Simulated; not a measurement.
# BaTiO3 (Barioperovskite): G0W0 levels on several kinds of atomic data

Aim: G0W0 levels of BaTiO3 (Barioperovskite) at Γ with PAW set soft_1, hard PAW, norm-conserving and all-electron data.

Calculated with an electronic-structure code; G0W0 on LDA, plane waves, several kinds of atomic data.

**1. Starting point**

The structure is orthorhombic, space group Amm2 (No. 38). The conventional cell has a = 3.986 Å, b = 5.674 Å, c = 5.690 Å, α = 90.00°, β = 90.00°, γ = 90.00°. Ba has 12 O at 2.77 to 2.92 Å nearest. Nearest to Ti lie 6 O at 1.93 to 2.09 Å. Nearest to O lie 2 Ti at 2.00 Å and 4 Ba at 2.77 to 2.92 Å. Nearest to O lie 2 Ti at 1.93 to 2.09 Å and 4 Ba at 2.81 to 2.84 Å. Farther neighbours and most contacts between anions are not listed.

The cell and positions come from the Crystallography Open Database and are kept as given unless a step says otherwise. Spin-orbit coupling is left out unless a step names it.

**2. PAW set soft_1 data**

Now the one-shot GW correction: screening in the RPA, then the self-energy of the levels asked for. This step takes PAW set soft_1 files.

This step: G0W0 on LDA, plane waves, PAW; PAW set soft_1.

Contents of input.yaml:

```yaml
crystal:
  lattice:
    - [3.9855, 0.0, 0.0]
    - [0.0, 2.8369, 2.84515]
    - [0.0, -2.8369, 2.84515]
  atoms:
    - { symbol: Ba, position: [0.0, 0.0, 0.0] }
    - { symbol: Ti, position: [0.5, 0.5124, 0.5124] }
    - { symbol: O, position: [0.0, 0.4874, 0.4874] }
    - { symbol: O, position: [0.5, 0.50524, 0.99184] }
    - { symbol: O, position: [0.5, 0.99184, 0.50524] }
kpoints:
  mp_grid: { grid: [4, 4, 4] }
hamiltonian:
  xc: lda
  pseudopotentials: { kind: paw, paw: { folder: soft_1 }, xc_functional: pbe }
scf:
  occupations: { method: fixed }
gw:
  n_empty_bands: 268
  ecut_chi: 150.0
  qp_bands: [v6, c3]
  qp_kpoints: [[0, 0, 0]]
  screening: { model: contour_deformation }
```

The run is started by

```console
$ dft run input.yaml --threads 4 --pin off --max-ram 138240MiB --backend cuda --events-out ev --progress --plain --runs-dir out --devices 1 --max-vram 26GiB
```

Numbers of over 12 decimals in the logs are rounded to 6 here.

What it wrote:

```text
GPUs: using 1 of 1 available (devices: 1).
Engine: dft, x86_64-unknown-linux-gnu
Pseudopotentials: kind: paw
Pseudopotential: Ba, paw, valence charge 10, recommended cutoff 420 eV (normal), soft_1/Ba.paw
Pseudopotential: Ti, paw, valence charge 12, recommended cutoff 420 eV (normal), soft_1/Ti.paw
Pseudopotential: O, paw, valence charge 6, recommended cutoff 420 eV (normal), soft_1/O.paw
Functional definition: SPW92
  exchange = slater_x
  correlation = pw_c
device memory: the entry about to start is reckoned to put 0.7 GiB on a device that reports 65.6 GiB free (of which the cap on the GPU budget leaves the run 26.0 GiB)
GPU FFT provider: cuFFT
GPU libraries: cuBLAS 13.8.2, cuFFT 12.4.0, cuSOLVER 12.3.4
Crystal: 5 atoms, lattice volume = 64.337 Å³
Basis set: ecut = 420 eV, 1249 PW (Γ)
Bands: 25, of which v1, the nominal top of the filled ones, is band 20 counted from 1 (19 counted from 0)
Symmetry: 4 space group operations
Space group: Amm2 (ITA 38), of the structure as read, at distance tolerance 4.0e-5 Å
k-points: 21 of 64 (time reversal used)
Non-local potential: Ba, projectors of the file, l = 0: 3, l = 1: 2, l = 2: 2, l = 3: 2
Non-local potential: Ti, projectors of the file, l = 0: 3, l = 1: 2, l = 2: 3, l = 3: 1
Non-local potential: O, projectors of the file, l = 0: 2, l = 1: 2, l = 2: 1
PAW form: soft (Blöchl's): semilocal exchange-correlation on the pseudo side does not see the compensation charge
PAW frozen core: Ba, regenerated for the run's functional, and the local potential with it (the file was generated under x = pbe(κ = 0.804, μ = 0.219515), c = pbe(β = 0.066725))
PAW frozen core: Ti, regenerated for the run's functional, and the local potential with it (the file was generated under x = pbe(κ = 0.804, μ = 0.219515), c = pbe(β = 0.066725))
PAW frozen core: O, regenerated for the run's functional, and the local potential with it (the file was generated under x = pbe(κ = 0.804, μ = 0.219515), c = pbe(β = 0.066725))
PAW one-centre angular grid: Ba, 194 points (default); XC on 64 Gauss nodes
PAW one-centre angular grid: Ti, 590 points (default); XC on 64 Gauss nodes
PAW one-centre angular grid: O, 110 points (default); XC on 64 Gauss nodes
Initial density: superposition of atomic densities (chi_scale 0.1, normalization cell, long waves kept (reshape's long-wave potential 0.00 eV rms))
Initial wavefunctions: pseudopotential atomic-orbital guess
GPU buffer pool allocated for 19683 grid points (all kernels)
GPU transforms: local potential and band sums: pruned to the plane-wave sphere, on 27×27×27
Functional: x = slater, c = lda
SCF iter   1: F=—  HF=-9905.087786 eV  |F-HF|=—  |Δ(HF+E_count)|=         —  Δρ=5.70e-2  dr2=2.16e0  ethr=3.10e-3  ⟨swp⟩=4.7  Hψ=2018  notcnv=0  defer=37
preconditioner: auto → Resta (q_TF=auto, 2.521 Å⁻¹)  ε∞=5.9  [insulator: Δε(μ)=2.146 eV  Ē_g=11.424 eV  n_scr=18 (ndim 8)  ℏωp=25.4 eV  f_vac=0.000  ε∞_Penn≈5.9]
SCF iter   2: F=—  HF=-9904.632504 eV  |F-HF|=—  |Δ(HF+E_count)|=   4.55e-1  Δρ=2.29e-2  dr2=4.79e-1  ethr=3.10e-3  ⟨swp⟩=2.5  Hψ=991  notcnv=0  defer=23
SCF iter   3: F=—  HF=-9904.552068 eV  |F-HF|=—  |Δ(HF+E_count)|=   8.04e-2  Δρ=1.32e-2  dr2=1.11e-1  ethr=1.20e-3  ⟨swp⟩=2.1  Hψ=878  notcnv=0  defer=42
SCF iter   4: F=—  HF=-9904.537481 eV  |F-HF|=—  |Δ(HF+E_count)|=   1.46e-2  Δρ=8.82e-3  dr2=5.57e-2  ethr=2.77e-4  ⟨swp⟩=2.2  Hψ=963  notcnv=0  defer=42
SCF iter   5: F=—  HF=-9904.528190 eV  |F-HF|=—  |Δ(HF+E_count)|=   9.29e-3  Δρ=3.14e-3  dr2=7.18e-3  ethr=1.39e-4  ⟨swp⟩=2.0  Hψ=720  notcnv=0  defer=56
SCF iter   6: F=—  HF=-9904.526865 eV  |F-HF|=—  |Δ(HF+E_count)|=   1.33e-3  Δρ=8.47e-4  dr2=5.00e-4  ethr=1.80e-5  ⟨swp⟩=2.2  Hψ=747  notcnv=0  defer=63
SCF iter   7: F=—  HF=-9904.526777 eV  |F-HF|=—  |Δ(HF+E_count)|=   8.73e-5  Δρ=2.26e-4  dr2=2.85e-5  ethr=1.25e-6  ⟨swp⟩=2.1  Hψ=767  notcnv=0  defer=57
SCF iter   8: F=—  HF=-9904.526772 eV  |F-HF|=—  |Δ(HF+E_count)|=   4.80e-6  Δρ=2.28e-5  dr2=2.69e-7  ethr=7.12e-8  ⟨swp⟩=2.0  Hψ=768  notcnv=0  defer=22
SCF iter   9: F=-9904.526772 eV  HF=-9904.526772 eV  |F-HF|=2.18e-10  |Δ(HF+E_count)|=   1.05e-8  Δρ=3.84e-6  dr2=7.80e-9  ethr=2.50e-10  ⟨swp⟩=7.5  Hψ=2048  notcnv=0
SCF 1 converged in 9 iterations: F = -9904.526772 eV  dr2 = 7.80e-9
[...]
device memory: the entry about to start is reckoned to put 0.7 GiB (of the 0.8 GiB reckoned in all, the device holds 0.1 GiB already) on a device that reports 65.6 GiB free (of which the cap on the GPU budget leaves the run 25.9 GiB)
NSCF: frozen V_eff on 21 k-points, pencils in batches of 32, up to order 100
[...]
device memory: the entry about to start is reckoned to put 6.3 GiB on a device that reports 64.8 GiB free (of which the cap on the GPU budget leaves the run 26.0 GiB)
NSCF: frozen V_eff on 21 k-points
G₀W₀ screening: q 1/21
[... further progress lines ...]
device memory: the entry about to start is reckoned to put 0.3 GiB on a device that reports 59.4 GiB free (of which the cap on the GPU budget leaves the run 26.0 GiB)
NSCF: frozen V_eff on 1 k-points
device memory: the entry about to start is reckoned to put 0.3 GiB on a device that reports 59.4 GiB free (of which the cap on the GPU budget leaves the run 26.0 GiB)
NSCF: frozen V_eff on 1 k-points
SCF converged after 9 iterations
Free energy (F): -9904.526772 eV
Harris-Foulkes:  -9904.526772 eV  (|F-HF|=2.18e-10)
Internal energy: -9904.526772 eV  (E = F + TS)
E sigma→0 (E₀):  -9904.526772 eV
Fermi energy:    9.842753 eV
--- Per-component energies (eV) ---
  E_band       = -153.150068
  E_kinetic    = 940.970516
  E_local      = -2186.889026  (includes V_loc(G=0)·N_el)
  E_nonlocal   = 320.222209
  E_hartree    = 834.067114
  E_xc         = -525.722366
  E_vxc        = -548.840154  (∫ρ·V_xc dr)
  E_paw        = -6472.819775  (= ΣΔE_a)
  E_vpaw       = -346.749880  (= ΣTr[D̂ρ^β])
  E_aug_tail   = 0.002247  (compensation charges beyond the density's cutoff)
  E_ewald      = -2815.256928
  E_core_change = 0.899235  (= ΣΔE_core)
  E_smearing   = -0.000000  (= −TS)
  E_closure    = -0.000000  (closes the sum)
  Σ components = -9904.526772   (vs F -9904.526772, Δ=0.00e0)
--- Band table (eV; the first three rows and the last of 21) ---
  k-point 0: bands = [... 16 lower, 8.7190, 9.5275, 9.6386, 9.6850, 11.6643, 11.7283, 11.8924, 13.9450, ... 1 higher]
  k-point 1: bands = [... 16 lower, 8.3931, 8.6264, 9.2677, 9.3741, 11.8258, 12.6127, 12.6681, 13.9792, ... 1 higher]
  k-point 2: bands = [... 16 lower, 7.9946, 8.1633, 9.0570, 9.1397, 11.8912, 13.3826, 13.4106, 13.9760, ... 1 higher]
  k-point 20: bands = [... 16 lower, 7.5059, 9.7964, 9.8326, 9.8428, 14.0196, 14.0614, 14.0720, 16.5054, ... 1 higher]
--- G₀W₀: contour deformation, 7 samples at zero and on the imaginary axis and 1 off it, 64 q-points, 268 empty bands' worth ---
  eigenvalues of the whole cell's RPA ε∞ on this k-mesh (on a slab, of 1 + 4πα/V) = 6.4968, 6.5629, 6.6239; static W/v taken at q = 0 is 0.152417
    ik  band        ε_KS         Σx   Σc(E_QP)       V_xc       Z   E_QP_lin       E_QP  E_QP is
     0    15      8.6088   -24.4520     4.6334   -19.5629  0.6942     8.3511     8.3531  root
     0    16      8.6664   -24.5298     4.6700   -19.5919  0.6951     8.3964     8.3985  root
     0    17      8.7190   -24.5665     4.7185   -19.5775  0.6962     8.4465     8.4486  root
     0    18      9.5275   -25.2632     3.9185   -21.1679  0.7201     9.3501     9.3507  root
     0    19      9.6386   -25.8682     4.2424   -21.4135  0.7203     9.4255     9.4263  root
     0    20      9.6850   -25.9730     4.3017   -21.4534  0.7205     9.4662     9.4671  root
     0    21     11.6643   -12.6281    -6.5660   -20.5685  0.7322    13.0825    13.0387  root
     0    22     11.7283   -12.7556    -6.4562   -20.5747  0.7316    13.1343    13.0912  root
     0    23     11.8924   -13.3418    -6.2253   -20.8967  0.7291    13.2627    13.2220  root
```

Elapsed: 12 s, on 1 × NVIDIA H100 80GB HBM3 (shared by 3 runs) with 4 threads of AMD EPYC 7R13 (Zen 3), shared host; peak memory 1.3 GiB.

Reading the cycles: dr2 is the Hartree energy of the density residual (eV), the measure of convergence; HF is the Harris–Foulkes estimate of the energy, which meets the free energy F at convergence.

This step gave:

```
bands summed                                 : 288
RPA ε∞ on this mesh (eigenvalues)            : 6.497, 6.563, 6.624
plane waves in the screening matrix          : 255
q-points in the mesh                         : 64
least direct G0W0 gap on the computed points : 3.572 eV
```

**3. Hard PAW data**

This step: G0W0 on LDA, plane waves, PAW.

Changes to input.yaml since step 2:

```diff
@@ -15,3 +15,3 @@
   xc: lda
-  pseudopotentials: { kind: paw, paw: { folder: soft_1 }, xc_functional: pbe }
+  pseudopotentials: { kind: paw, source: dft }
 scf:
```

What it wrote:

```text
GPUs: using 1 of 1 available (devices: 1).
[...]
GPU FFT provider: cuFFT
GPU libraries: cuBLAS 13.8.2, cuFFT 12.4.0, cuSOLVER 12.3.4
Crystal: 5 atoms, lattice volume = 64.337 Å³
Basis set: ecut = 930 eV, 4123 PW (Γ)
Bands: 25, of which v1, the nominal top of the filled ones, is band 20 counted from 1 (19 counted from 0)
[... 1 set-up line left out ...]
[...]
k-points: 21 of 64 (time reversal used)
[...]
GPU buffer pool allocated for 91125 grid points (all kernels)
[...]
SCF iter   1: F=—  HF=-9892.495242 eV  |F-HF|=—  |Δ(HF+E_count)|=         —  Δρ=8.99e-2  dr2=6.92e0  ethr=3.10e-3  ⟨swp⟩=4.1  Hψ=2088  notcnv=0  defer=26
[...]
SCF iter  10: F=-9890.317771 eV  HF=-9890.317771 eV  |F-HF|=3.18e-8  |Δ(HF+E_count)|=   3.19e-6  Δρ=7.15e-6  dr2=3.98e-8  ethr=2.50e-10  ⟨swp⟩=9.4  Hψ=2658  notcnv=0
SCF 1 converged in 10 iterations: F = -9890.317771 eV  dr2 = 3.98e-8
[...]
NSCF: frozen V_eff on 21 k-points, pencils in batches of 32, up to order 100
[...]
NSCF: frozen V_eff on 21 k-points
G₀W₀ screening: q 1/21
[... further progress lines ...]
[...]
SCF converged after 10 iterations
Free energy (F): -9890.317771 eV
[...]
Internal energy: -9890.317771 eV  (E = F + TS)
E sigma→0 (E₀):  -9890.317771 eV
Fermi energy:    9.899667 eV
[...]
--- Band table (eV; the first three rows and the last of 21) ---
  k-point 0: bands = [... 16 lower, 8.7708, 9.5772, 9.6885, 9.7347, 11.7132, 11.7774, 11.9418, 13.9966, ... 1 higher]
  k-point 1: bands = [... 16 lower, 8.4453, 8.6770, 9.3180, 9.4242, 11.8754, 12.6649, 12.7205, 14.0314, ... 1 higher]
  k-point 2: bands = [... 16 lower, 8.0475, 8.2156, 9.1076, 9.1899, 11.9412, 13.4385, 13.4665, 14.0282, ... 1 higher]
  k-point 20: bands = [... 16 lower, 7.5578, 9.8537, 9.8893, 9.8997, 14.0778, 14.1201, 14.1306, 16.5577, ... 1 higher]
[...]
0    15      8.6608   -24.4541     4.6065   -19.5667  0.6941     8.3775     8.3799  root
     0    16      8.7182   -24.5322     4.6429   -19.5963  0.6950     8.4225     8.4251  root
     0    17      8.7708   -24.5694     4.6911   -19.5825  0.6961     8.4724     8.4750  root
     0    18      9.5772   -25.2562     3.8869   -21.1599  0.7199     9.3670     9.3679  root
     0    19      9.6885   -25.8622     4.2099   -21.4066  0.7202     9.4416     9.4428  root
     0    20      9.7347   -25.9676     4.2687   -21.4476  0.7204     9.4821     9.4833  root
     0    21     11.7132   -12.6029    -6.5762   -20.5316  0.7325    13.1078    13.0657  root
     0    22     11.7774   -12.7312    -6.4670   -20.5389  0.7319    13.1594    13.1180  root
     0    23     11.9418   -13.3181    -6.2375   -20.8619  0.7294    13.2870    13.2480  root
```

Wall time 19 s (1 × NVIDIA H100 80GB HBM3 (shared by 3 runs) with 4 threads); peak memory 1.6 GiB; 32 s of CPU time.

Numbers from this step:

* bands summed: 288
* RPA ε∞ on this mesh (eigenvalues): 6.498, 6.565, 6.626
* plane waves in the screening matrix: 255
* q-points in the mesh: 64
* least direct G0W0 gap on the computed points: 3.582 eV

**4. Norm-conserving data**

This step: G0W0 on LDA, plane waves, norm-conserving pseudopotentials.

Changes to input.yaml since step 3:

```diff
@@ -15,3 +15,3 @@
   xc: lda
-  pseudopotentials: { kind: paw, source: dft }
+  pseudopotentials: { kind: nc }
 scf:
```

What it wrote:

```text
GPUs: using 1 of 1 available (devices: 1).
[...]
GPU FFT provider: cuFFT
GPU libraries: cuBLAS 13.8.2, cuFFT 12.4.0, cuSOLVER 12.3.4
Crystal: 5 atoms, lattice volume = 64.337 Å³
Basis set: ecut = 1142.878222 eV, 5637 PW (Γ)
Bands: 25, of which v1, the nominal top of the filled ones, is band 20 counted from 1 (19 counted from 0)
[... 1 set-up line left out ...]
[...]
k-points: 21 of 64 (time reversal used)
[...]
0    18      9.5958   -25.3290     3.9221   -21.1984  0.7203     9.3864     9.3873  root
     0    19      9.7052   -25.9267     4.2363   -21.4459  0.7205     9.4596     9.4607  root
     0    20      9.7513   -26.0305     4.2930   -21.4874  0.7207     9.5000     9.5012  root
     0    21     11.7593   -12.5571    -6.5599   -20.4939  0.7335    13.1796    13.1362  root
     0    22     11.8228   -12.6845    -6.4533   -20.5026  0.7328    13.2304    13.1877  root
     0    23     11.9852   -13.2635    -6.2321   -20.8270  0.7304    13.3570    13.3166  root
[key lines of the parts left out:]
SCF converged after 9 iterations
Free energy (F): -3736.334386 eV
Fermi energy:    9.921505 eV
```

Elapsed: 21 s, on 1 × NVIDIA H100 80GB HBM3 (shared by 3 runs) with 4 threads; peak memory 1.7 GiB.

Numbers from this step:

```
bands summed                                 : 288
RPA ε∞ on this mesh (eigenvalues)            : 6.429, 6.497, 6.552
plane waves in the screening matrix          : 255
least direct G0W0 gap on the computed points : 3.635 eV
```

**5. All-electron data**

This step: G0W0 on LDA, plane waves, all-electron datasets made for the crystal.

Changes to input.yaml since step 4:

```diff
@@ -15,3 +15,3 @@
   xc: lda
-  pseudopotentials: { kind: nc }
+  pseudopotentials: { kind: all_electron }
 scf:
```

What it wrote:

```text
GPUs: using 1 of 1 available (devices: 1).
[...]
GPU FFT provider: cuFFT
GPU libraries: cuBLAS 13.8.2, cuFFT 12.4.0, cuSOLVER 12.3.4
Crystal: 5 atoms, lattice volume = 64.337 Å³
Basis set: ecut = 2970 eV, 23655 PW (Γ)
Bands: 62, of which v1, the nominal top of the filled ones, is band 51 counted from 1 (50 counted from 0)
[... 1 set-up line left out ...]
[...]
k-points: 21 of 64 (time reversal used)
[...]
0    49     14.9938   -25.2637     3.8774   -21.1725  0.7205    14.7790    14.7799  root
     0    50     15.1051   -25.8701     4.2016   -21.4186  0.7207    14.8539    14.8551  root
     0    51     15.1513   -25.9757     4.2604   -21.4595  0.7209    14.8942    14.8955  root
     0    52     17.1287   -12.6125    -6.5915   -20.5557  0.7329    18.5214    18.4803  root
     0    53     17.1929   -12.7408    -6.4817   -20.5625  0.7323    18.5734    18.5330  root
     0    54     17.3573   -13.3284    -6.2512   -20.8854  0.7298    18.7012    18.6631  root
[key lines of the parts left out:]
SCF converged after 13 iterations
Free energy (F): -250504.058034 eV
Fermi energy:    15.315172 eV
```

Run time: 72 s. Hardware: 1 × NVIDIA H100 80GB HBM3 (shared by 3 runs) with 4 threads; peak memory 5 GiB; 2.1 min of CPU time.

This step gave:

```yaml
bands_summed: 319
rpa_eps_infinity_on_this_mesh_eigenvalues: 6.504, 6.569, 6.631
plane_waves_in_the_screening_matrix: 255
least_direct_g0w0_gap_on_the_computed_points: 3.585 eV
```

**6. The levels at Γ**

LDA levels at Γ, in eV from the top filled level at Γ, which need not be the valence top:

```csv
band,PAW set soft_1,hard PAW,norm-conserving,all-electron
v6,-1.076,-1.074,-1.063,-1.075
v5,-1.019,-1.017,-1.006,-1.018
v4,-0.966,-0.964,-0.954,-0.965
v3,-0.158,-0.158,-0.155,-0.158
v2,-0.046,-0.046,-0.046,-0.046
v1,0.000,0.000,0.000,0.000
c1,1.979,1.979,2.008,1.977
c2,2.043,2.043,2.072,2.042
c3,2.207,2.207,2.234,2.206
```

G0W0 levels at Γ, in eV from the top filled level at Γ, which need not be the valence top:

```csv
band,PAW set soft_1,hard PAW,norm-conserving,all-electron
v6,-1.114,-1.103,-1.096,-1.103
v5,-1.069,-1.058,-1.051,-1.057
v4,-1.018,-1.008,-1.002,-1.008
v3,-0.116,-0.115,-0.114,-0.116
v2,-0.041,-0.040,-0.041,-0.040
v1,0.000,0.000,0.000,0.000
c1,3.572,3.582,3.635,3.585
c2,3.624,3.635,3.686,3.638
c3,3.755,3.765,3.815,3.768
```

Times are wall times on 1 × NVIDIA H100 80GB HBM3 (shared by 3 runs) with 4 threads of AMD EPYC 7R13 (Zen 3), shared host, good to a factor of about two.

```csv
data,cutoff (eV),plane waves,electrons,time,host memory (GiB)
PAW set soft_1,420,1249,40.0,12 s,1.3
hard PAW,930,4123,40.0,19 s,1.6
norm-conserving,1143,5637,40.0,21 s,1.7
all-electron,2970,23655,102.0,72 s,5.0
```

**7. What came out**

```yaml
paw_set_soft_1: direct gap at Γ 3.57 eV (start 1.98 eV)
hard_paw: direct gap at Γ 3.58 eV (start 1.98 eV)
norm_conserving: direct gap at Γ 3.63 eV (start 2.01 eV)
all_electron: direct gap at Γ 3.58 eV (start 1.98 eV)
settings: 4×4×4 mesh, 268 empty bands, screening to 150 eV
```

Against the all-electron run, the direct G0W0 gap at Γ differs by −0.01 eV (PAW set soft_1), −0.002 eV (hard PAW) and +0.05 eV (norm-conserving), and the starting gap by +0.002, +0.001 and +0.03 eV. The largest difference in any level is +0.05 eV, for c1 on norm-conserving data. All runs share mesh, empty bands and screening cutoff, which are modest; harder data converge more slowly in bands, so part of the differences is basis error. The many-body steps are scalar-relativistic: spin-orbit coupling is not in them.

[Paths, hosts, dates, memory and timing lines, banners, echoed tables and standing remarks are left out of the program output.]

[Logs are printed without paths, hosts, clocks, repeated set-up lines and the standing remarks that a program may print on its own settings, such as how far it seeks lower states.]

[Runs of the session that timed out or met a known fault of the program may be left out.]

[Cells called generated may have been cut or substituted from an entry of the Crystallography Open Database or the Materials Project.]

[Hosts, paths, dates, database ids (printed as entryN), source tags and the programs' standing remarks are cut or masked in the printed files.]
